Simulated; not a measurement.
## GaAs (F-43m): heat capacity C_V against temperature, fitted and tested on a withheld row

System: GaAs (F-43m), 1 Ga and 1 As in the cell. Cell as run: a = 3.962, b = 3.962, c = 3.962 Å, angles 60.0, 60.0, 60.0°, 2 atoms. From the study “GaAs (F-43m): from the cell to its phonons”.

Method: DFT LDA, scalar-relativistic, plane waves, PAW; PAW set soft_1. Settings shared by all rows: cutoff 420 eV, 20×20×20 k-mesh, 4×4×4 q-mesh, fixed occupations, PAW set soft 1. The program's warnings: phonon interpolation lacks quadrupole term. Without the field, the optical modes at Γ form one degenerate level at 269 cm⁻¹. With the macroscopic field of the longitudinal modes the top of the zone-centre spectrum lies at 286 cm⁻¹, against 269 cm⁻¹ without it. These are harmonic frequencies at zero temperature: anharmonic shifts, linewidths and thermal expansion are left out.

Harmonic thermodynamic functions per atom, from the density of states. Interpolated from a 4×4×4 q mesh.

Computed values, one withheld:

```
temperature (K)  heat capacity C_V (J/mol-atom/K)
              0                              0.00
             50                              6.83
            100                             14.61
            200                             21.27
            300                             23.18
            400                             23.92
            500                                 ?
            600                             24.48
            700                             24.60
            800                             24.68
            900                             24.73
           1000                             24.77
```

**Question.** Fit the rows given and predict the heat capacity C_V at temperature = 500 K.

**Law.** At high temperature the harmonic heat capacity approaches 3R as C_V = 3R (1 − Θ²/20T² + b/T⁴), a parabola in 1/T², with Θ the second-moment Debye temperature. Only rows above 0.85 × 3R are used. In symbols, C_V = c0 + c1 w + c2 w², w = 10⁴/T², with heat capacity C_V in J/mol-atom/K.

**Fit.** Least squares on 8 rows gives c0 = 24.9376, c1 = -16.7588 and c2 = 8.3547.

```
temperature (K)         w  computed     fit  computed − fit
            200      0.25     21.27  21.270           0.000
            300   0.11111     23.18  23.179           0.001
            400    0.0625     23.92  23.923          -0.003
            600  0.027778     24.48  24.479           0.001
            700  0.020408     24.60  24.599           0.001
            800  0.015625     24.68  24.678           0.002
            900  0.012346     24.73  24.732          -0.002
           1000      0.01     24.77  24.771          -0.001
```

The intercept, 24.94, stands against 3R = 24.94 J/(mol K). From the linear term, Θ = √(−20 × 10⁴ c1 / c0) = 367 K.

**Prediction.** At temperature = 500 K, w = 0.04, so the law predicts 24.281 J/mol-atom/K. The computed value is 24.28 J/mol-atom/K, within one unit of its last digit of the prediction. The row lies between fitted rows, so this is an interpolation. The miss is of the size of the rounding of the printed values.

Cost of the run (DFPT phonons, LDA, GaAs, 2 atoms, k-mesh 20×20×20, cutoff 420 eV, q-mesh 4×4×4): 15 min of wall time on 8 threads of Intel Xeon at 2.70GHz, shared host.

[Logs are printed without paths, hosts, clocks, repeated set-up lines and the standing remarks that a program may print on its own settings, such as how far it seeks lower states.]

[Hosts, paths, dates, database ids (printed as entryN), source tags and the programs' standing remarks are cut or masked in the printed files.]
